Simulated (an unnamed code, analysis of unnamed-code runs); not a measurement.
# monolayer CaHBr with V_H

Question: what does V_H cost in monolayer CaHBr, which spin state does it take, and where do its states lie against the vacuum level? Model: a cell of 54 host atoms with 1 H taken out, with vacuum above and below.

Program: the unnamed code. Level of theory: plane-wave PAW DFT, PBE; supercells relaxed in a periodic cell with vacuum, the primitive cell and the final single points with the Coulomb interaction cut along the normal. Results are calculated unless marked as measured.

Most raw output is cut from this account.

## (1) The structure

The cell holds 53 atoms: 18 Ca, 17 H and 18 Br. Cell: a = 11.489 Å, b = 11.489 Å, c = 38.000 Å, α = 90.0°, β = 90.0°, γ = 90.0°. It derives from CaHBr (CaHBr monolayer (from P4/nmm)), repeated 3×3×1. Vacuum lies along c. Nearest the centre at fractional (0.500, 0.667, 0.500): Ca32 at 2.31 Å, Ca48 at 2.31 Å, Ca31 at 2.31 Å, Ca26 at 2.31 Å, H51 at 2.71 Å, H33 at 2.71 Å, H45 at 2.71 Å, H28 at 2.71 Å.

Coordinates:

```xyz
53
Lattice="11.4891 0.0000 0.0000 0.0000 11.4891 0.0000 0.0000 0.0000 38.0000" Properties=species:S:1:pos:R:3
Ca    0.0000    0.0000   20.2971
Ca    1.9149    1.9149   17.7029
H     1.9149    0.0000   19.0000
H     0.0000    1.9149   19.0000
Br    1.9149    1.9149   21.6770
Br    0.0000    0.0000   16.3230
Ca    0.0000    3.8297   20.2971
Ca    1.9149    5.7446   17.7029
H     1.9149    3.8297   19.0000
H     0.0000    5.7446   19.0000
Br    1.9149    5.7446   21.6770
Br    0.0000    3.8297   16.3230
Ca    0.0000    7.6594   20.2971
Ca    1.9149    9.5743   17.7029
H     1.9149    7.6594   19.0000
H     0.0000    9.5743   19.0000
Br    1.9149    9.5743   21.6770
Br    0.0000    7.6594   16.3230
Ca    3.8297    0.0000   20.2971
Ca    5.7446    1.9149   17.7029
H     5.7446    0.0000   19.0000
H     3.8297    1.9149   19.0000
Br    5.7446    1.9149   21.6770
Br    3.8297    0.0000   16.3230
Ca    3.8297    3.8297   20.2971
Ca    5.7446    5.7446   17.7029
H     5.7446    3.8297   19.0000
H     3.8297    5.7446   19.0000
Br    5.7446    5.7446   21.6770
Br    3.8297    3.8297   16.3230
Ca    3.8297    7.6594   20.2971
Ca    5.7446    9.5743   17.7029
H     3.8297    9.5743   19.0000
Br    5.7446    9.5743   21.6770
Br    3.8297    7.6594   16.3230
Ca    7.6594    0.0000   20.2971
Ca    9.5743    1.9149   17.7029
H     9.5743    0.0000   19.0000
H     7.6594    1.9149   19.0000
Br    9.5743    1.9149   21.6770
Br    7.6594    0.0000   16.3230
Ca    7.6594    3.8297   20.2971
Ca    9.5743    5.7446   17.7029
H     9.5743    3.8297   19.0000
H     7.6594    5.7446   19.0000
Br    9.5743    5.7446   21.6770
Br    7.6594    3.8297   16.3230
Ca    7.6594    7.6594   20.2971
Ca    9.5743    9.5743   17.7029
H     9.5743    7.6594   19.0000
H     7.6594    9.5743   19.0000
Br    9.5743    9.5743   21.6770
Br    7.6594    7.6594   16.3230
```

The cell's shortest repeat is 11.5 Å.

## (2) The perfect sheet

One layer is cut from the bulk crystal and relaxed, atoms and in-plane cell, with the Coulomb interaction cut along the normal so that the layer doesn't feel its images.

Input file cell/input.yaml:

```yaml
crystal:
  lattice:
    - [3.858, 0.0, 0.0]
    - [0.0, 3.858, 0.0]
    - [0.0, 0.0, 29.22126]
  atoms:
    - { symbol: Ca, position: [0.0, 0.0, 0.5379019] }
    - { symbol: Ca, position: [0.5, 0.5, 0.4620981] }
    - { symbol: H, position: [0.5, 0.0, 0.5] }
    - { symbol: H, position: [0.0, 0.5, 0.5] }
    - { symbol: Br, position: [0.5, 0.5, 0.5893401] }
    - { symbol: Br, position: [0.0, 0.0, 0.4106599] }
  periodic: [true, true, false]
basis:
  ecutwfc: 420
  xc_grid: 2
hamiltonian:
  xc: pbe
kpoints:
  mp_grid: { grid: [9, 9, 1] }
scf:
  occupations: { method: fermi_dirac, width: 0.02 }
  max_iter: 60
relax:
  f_tol: 0.005
  max_steps: 60
  cell: {}
output:
  forces: true
checkpoint:
  write: "../cell.run"
  compress: false
  write_wavefunctions: false
  write_every: 100000
```

Command:

```console
$ dft run input.yaml --threads 4 --pin off --max-ram 15073MiB --backend cpu --events-out ev --progress --plain --runs-dir out
```

Elapsed: 21 s, on 4 threads of Arm Neoverse V1, shared host; peak memory 0.79 GiB.

The in-plane vectors went from 3.858 and 3.858 Å, as in the bulk, to 3.830 and 3.830 Å; the layer is 5.35 Å thick between its outer atoms.

## (3) Does the sheet stay flat and symmetric?

The defect-free supercell is relaxed from atoms displaced by 0.08 Å at random. A buckling or a charge-density wave of the sheet itself would otherwise be counted to the defect.

Input file pristine.relax/input.yaml:

```yaml
crystal:
  lattice:
    - [11.4891102675, 0.0, 0.0]
    - [0.0, 11.4891102675, 0.0]
    - [0.0, 0.0, 17.0]
  atoms:
    - { symbol: Ca, position: [0.0, 0.0, 0.5762996164] }
    - { symbol: Ca, position: [0.1666666667, 0.1666666667, 0.4237003836] }
    - { symbol: H, position: [0.1666666667, 0.0, 0.5] }
    - { symbol: H, position: [0.0, 0.1666666667, 0.5] }
[... 44 atom lines left out ...]
    - { symbol: Ca, position: [0.6666666667, 0.6666666667, 0.5762996164] }
    - { symbol: Ca, position: [0.8333333333, 0.8333333333, 0.4237003836] }
    - { symbol: H, position: [0.8333333333, 0.6666666667, 0.5] }
    - { symbol: H, position: [0.6666666667, 0.8333333333, 0.5] }
    - { symbol: Br, position: [0.8333333333, 0.8333333333, 0.6574693043] }
    - { symbol: Br, position: [0.6666666667, 0.6666666667, 0.3425306957] }
basis:
  ecutwfc: 420
  xc_grid: 2
hamiltonian:
  xc: pbe
kpoints:
  mp_grid: { grid: [1, 1, 1] }
scf:
  occupations: { method: fermi_dirac, width: 0.01 }
  max_iter: 60
output:
  forces: true
relax:
  f_tol: 0.015
  max_steps: 100
  random_displacement: { amplitude: 0.08, seed: 8716 }
```

The job ended after 37 s (4 threads; peak memory 1.8 GiB).

At the zone centre alone the symmetric supercell lies within 9 meV an atom of the primitive cell's dense mesh.

It ends 0.002 eV below the symmetric cell, so the symmetric sheet is kept as the host.

## (4) Band edges against the vacuum level

With the interaction cut along the normal, the potential far from the sheet is the zero of energy, so band edges and defect states of different cells share one scale, as long as a cell has no dipole along the normal.

Input file host/input.yaml:

```yaml
crystal:
  lattice:
    - [3.8297034225, 0.0, 0.0]
    - [0.0, 3.8297034225, 0.0]
    - [0.0, 0.0, 38.0]
  atoms:
    - { symbol: Ca, position: [0.0, 0.0, 0.5341340389] }
    - { symbol: Ca, position: [0.5, 0.5, 0.4658659611] }
    - { symbol: H, position: [0.5, 0.0, 0.5] }
    - { symbol: H, position: [0.0, 0.5, 0.5] }
    - { symbol: Br, position: [0.5, 0.5, 0.570446794] }
    - { symbol: Br, position: [0.0, 0.0, 0.429553206] }
  periodic: [true, true, false]
basis:
  ecutwfc: 420
  xc_grid: 2
hamiltonian:
  xc: pbe
kpoints:
  mp_grid: { grid: [3, 3, 1] }
  band_path: { path: [VBM, CBM], npoints: 1 }
scf:
  occupations: { method: fixed }
  max_iter: 60
output:
  forces: true
  eigenvalues: true
  write_potential: true
  volumetric_format: npy
```

Wall time 5.9 s (4 threads); peak memory 0.6 GiB; 22 s of CPU time.

The band edges were searched for over the zone, on the density of this mesh. The valence top lies 6.85 eV and the conduction bottom 2.63 eV below the vacuum level: a gap of 4.22 eV.

## (5) Relaxing the neutral defect

Atoms start from random displacements, so no symmetry is imposed. The relaxation runs in a plain periodic cell, 19 Å high against 38 Å with the cut-off, with 14 Å between the perfect sheet and its image; that is cheaper, but a defect with a dipole feels the field of its images there. The electron count is odd, and the moment is held at 1 μB.

Input file q0_M1.relax/input.yaml:

```yaml
crystal:
  lattice:
    - [11.48911027, 0.0, 0.0]
    - [0.0, 11.48911027, 0.0]
    - [0.0, 0.0, 19.0]
  atoms:
    - { symbol: Ca, position: [0.0, 0.0, 0.56826808] }
    - { symbol: Ca, position: [0.16666667, 0.16666667, 0.43173192] }
    - { symbol: H, position: [0.16666667, 0.0, 0.5] }
    - { symbol: H, position: [0.0, 0.16666667, 0.5] }
    - { symbol: Br, position: [0.16666667, 0.16666667, 0.64089359] }
    - { symbol: Br, position: [0.0, 0.0, 0.35910641] }
    - { symbol: Ca, position: [0.0, 0.33333333, 0.56826808] }
    - { symbol: Ca, position: [0.16666667, 0.5, 0.43173192] }
[... 41 atom lines left out ...]
    - { symbol: H, position: [0.83333333, 0.66666667, 0.5] }
    - { symbol: H, position: [0.66666667, 0.83333333, 0.5] }
    - { symbol: Br, position: [0.83333333, 0.83333333, 0.64089359] }
    - { symbol: Br, position: [0.66666667, 0.66666667, 0.35910641] }
basis:
  ecutwfc: 420
  xc_grid: 2
hamiltonian:
  xc: pbe
kpoints:
  mp_grid: { grid: [1, 1, 1] }
magnetization:
  spin_polarized: true
  initial_magnetization: 1
  spin_locking: { lock_magnetization: hard }
scf:
  occupations: { method: fixed }
  max_iter: 60
output:
  forces: true
relax:
  f_tol: 0.03
  max_steps: 80
  random_displacement: { amplitude: 0.03, seed: 8666 }
```

Run time: 56 s. Hardware: 4 threads; peak memory 2.8 GiB.

In the next tables energies count from the displaced start, and moves from the positions in the input.

Relaxation path:

```csv
step,energy less that of the first step (eV),largest force component (eV/Å)
1,0.0000,0.2809
2,0.1850,0.5784
3,-0.0895,0.0111
```

Relaxation step 2 was tried and not accepted.

The atoms that moved most (Å, from the sites as typed, ahead of the random displacement, the mean shift of all atoms taken out):

```csv
atom,dx,dy,dz,length
Ca31,-0.024,-0.001,0.033,0.040
Ca48,0.024,0.001,0.032,0.040
Ca32,-0.001,0.023,-0.033,0.040
Ca26,0.000,-0.023,-0.032,0.039
H33,0.015,-0.013,0.001,0.020
H45,-0.013,0.014,-0.002,0.020
H28,0.013,0.014,-0.001,0.020
H51,-0.014,-0.014,-0.001,0.019
```

Neighbours of the ideal centre at the end:

```csv
atom,distance (Å)
Ca48,2.347
Ca26,2.350
Ca32,2.351
Ca31,2.354
H45,2.685
H51,2.686
H28,2.691
H33,2.691
```

With the common shift of the atoms taken out, the largest displacement is 0.04 Å, and the sheet with its defect is 0.00 Å thicker than the perfect one.

## (6) Energies and states on the vacuum scale

Single points with the cut-off give energies without the images along the normal, and levels against the vacuum; the images in the plane remain.

The cell differs from the one that the last finished run ended in (c 19.000 → 38.000 Å).

Input file q0_M1.point.pbe/input.yaml:

```yaml
crystal:
  lattice:
    - [11.48911027, 0.0, 0.0]
    - [0.0, 11.48911027, 0.0]
    - [0.0, 0.0, 38.0]
  atoms:
    - { symbol: Ca, position: [-0.00038774, 0.00022012, 0.53403364] }
    - { symbol: Ca, position: [0.16614735, 0.16675166, 0.46586407] }
[... 23 atom lines left out ...]
    - { symbol: Ca, position: [0.49965858, 0.49807738, 0.46499531] }
[... 4 atom lines left out ...]
    - { symbol: Ca, position: [0.33091067, 0.66667958, 0.53496707] }
    - { symbol: Ca, position: [0.49961222, 0.83535701, 0.46498417] }
[... 12 atom lines left out ...]
    - { symbol: H, position: [0.66515826, 0.50129218, 0.49992495] }
[... 2 atom lines left out ...]
    - { symbol: Ca, position: [0.66842375, 0.66678371, 0.5349648] }
[... 2 atom lines left out ...]
    - { symbol: H, position: [0.66515265, 0.83218458, 0.49995] }
[... 1 atom line left out ...]
    - { symbol: Br, position: [0.66591612, 0.66661108, 0.42972968] }
  periodic: [true, true, false]
basis:
  ecutwfc: 420
  xc_grid: 2
hamiltonian:
  xc: pbe
kpoints:
  mp_grid: { grid: [1, 1, 1] }
magnetization:
  spin_polarized: true
  initial_magnetization: 1
  spin_locking: { lock_magnetization: hard }
scf:
  occupations: { method: fixed }
  max_iter: 60
output:
  forces: true
  eigenvalues: true
  eigenstates: { localisation: true }
  populations: true
checkpoint:
  write: "../q0_M1.point.pbe.run"
  compress: false
  write_wavefunctions: false
  write_every: 100000
```

It took 2 min on 4 threads; peak memory 6 GiB; 7.8 min of CPU time.

With the cut-off the largest force on the relaxed structure is 0.013 eV/Å, so the structure stays at rest.

States next to the filling edge at the first k-point, on the run's own zero (eigenstates.tsv). The participation number counts the atoms that a state is spread over, of 53; bands count from 0.

```csv
spin,band,energy (eV),occupation,participation,largest share on,share
down,155,-7.187,1.00,15.9,H44,0.15
down,156,-7.170,1.00,17.2,Br23,0.13
down,157,-7.160,1.00,15.8,H4,0.13
down,158,-7.160,1.00,15.5,H51,0.16
down,159,-7.159,1.00,16.4,H45,0.15
down,160,-6.871,1.00,27.3,H9,0.05
down,161,-2.825,0.00,9.6,Ca26,0.15
down,162,-2.603,0.00,40.0,Ca2,0.04
down,163,-2.147,0.00,34.6,Ca8,0.06
down,164,-2.147,0.00,34.6,Ca14,0.06
down,165,-2.145,0.00,32.4,Ca20,0.08
up,156,-7.171,1.00,17.2,Br23,0.13
up,157,-7.166,1.00,20.0,H51,0.09
up,158,-7.166,1.00,16.5,H33,0.12
up,159,-7.165,1.00,16.8,H45,0.12
up,160,-6.879,1.00,27.2,H9,0.05
up,161,-4.033,1.00,8.4,Ca26,0.16
up,162,-2.628,0.00,39.7,Ca31,0.04
up,163,-2.163,0.00,35.7,Ca36,0.06
up,164,-2.162,0.00,35.7,Ca43,0.05
up,165,-2.160,0.00,34.3,Ca13,0.07
up,166,-2.145,0.00,36.4,Ca1,0.06
```

Under PBE at the zone centre alone, the highest filled state is spin up, spread over 8 of 53 atoms, and the lowest empty one, 1.21 eV above it, is spin down, spread over 10 of 53 atoms.

Valence electrons by atom (Löwdin), nearest atoms first, with the excess over far atoms of the same element, which can also hold differences between inequivalent host sites (the log counts sites from 0):

```csv
atom,distance from the centre (Å),electrons,excess
Ca48,2.35,8.478,0.060
Ca26,2.35,8.478,0.060
Ca32,2.35,8.478,0.060
Ca31,2.35,8.478,0.060
H45,2.69,1.678,-0.002
H51,2.69,1.678,-0.002
H28,2.69,1.678,-0.002
H33,2.69,1.678,-0.002
```

The largest moments in the atoms' spheres: Ca32 0.04, Ca26 0.04, Ca48 0.04, Ca31 0.04, Br35 0.01, Br34 0.01 μB.

Formation energy from total energies, with H (H2 molecule) as references:

```csv
total moment (μB),formation energy (eV)
1,1.36
```

Levels in the gap that spread over about a quarter of the atoms at most (wider ones, and those within about 0.1 eV of an edge, are left out):

```csv
spin,occupation,above the perfect sheet's valence top (eV),atoms it spreads over
down,0.00,4.03,9.6
up,1.00,2.82,8.4
```

## (7) Results

| Item | Value |
| --- | --- |
| valence top of the perfect sheet below vacuum | 6.85 eV |
| gap of the perfect sheet (PBE) | 4.22 eV |
| largest displacement, common shift taken out | 0.04 Å |
| atoms nearest to the centre | Ca 2.35, Ca 2.35, Ca 2.35, Ca 2.35, H 2.69, H 2.69, H 2.69, H 2.69 Å |
| formation energy, elements as references (PBE) | 1.36 eV |
| moment of the lowest state among those obtained | 1 μB |
| levels over 0.1 eV inside the gap, on about a quarter of the atoms or fewer | 2 |

**Reading.** Under PBE the neutral defect costs 1.36 eV against the perfect sheet and the elements' reference phases, with the moment held at 1 μB, the only one obtained. 2 localised Kohn–Sham levels lie inside the gap, counting those on about a quarter of the atoms or fewer and clear of the band edges; the highest filled one is 2.82 eV above the valence top; the lowest empty one is 0.19 eV below the conduction bottom. Keep in mind: the images lie 11.5 Å apart in the plane; semilocal functionals make the gap too small and spread bound carriers; Kohn–Sham levels are not transition levels, and excitons, strong in sheets, are left out; a free-standing sheet, no substrate.

[Logs are printed without paths, hosts, clocks, repeated set-up lines and the standing remarks that a program may print on its own settings, such as how far it seeks lower states.]

[Hosts, paths, dates, database ids (printed as entryN), source tags and the programs' standing remarks are cut or masked in the printed files.]

[Maps of the electrostatic potential energy from the unnamed code leave out the sawtooth potential of an applied field or a dipole correction, so their vacuum need not be flat.]
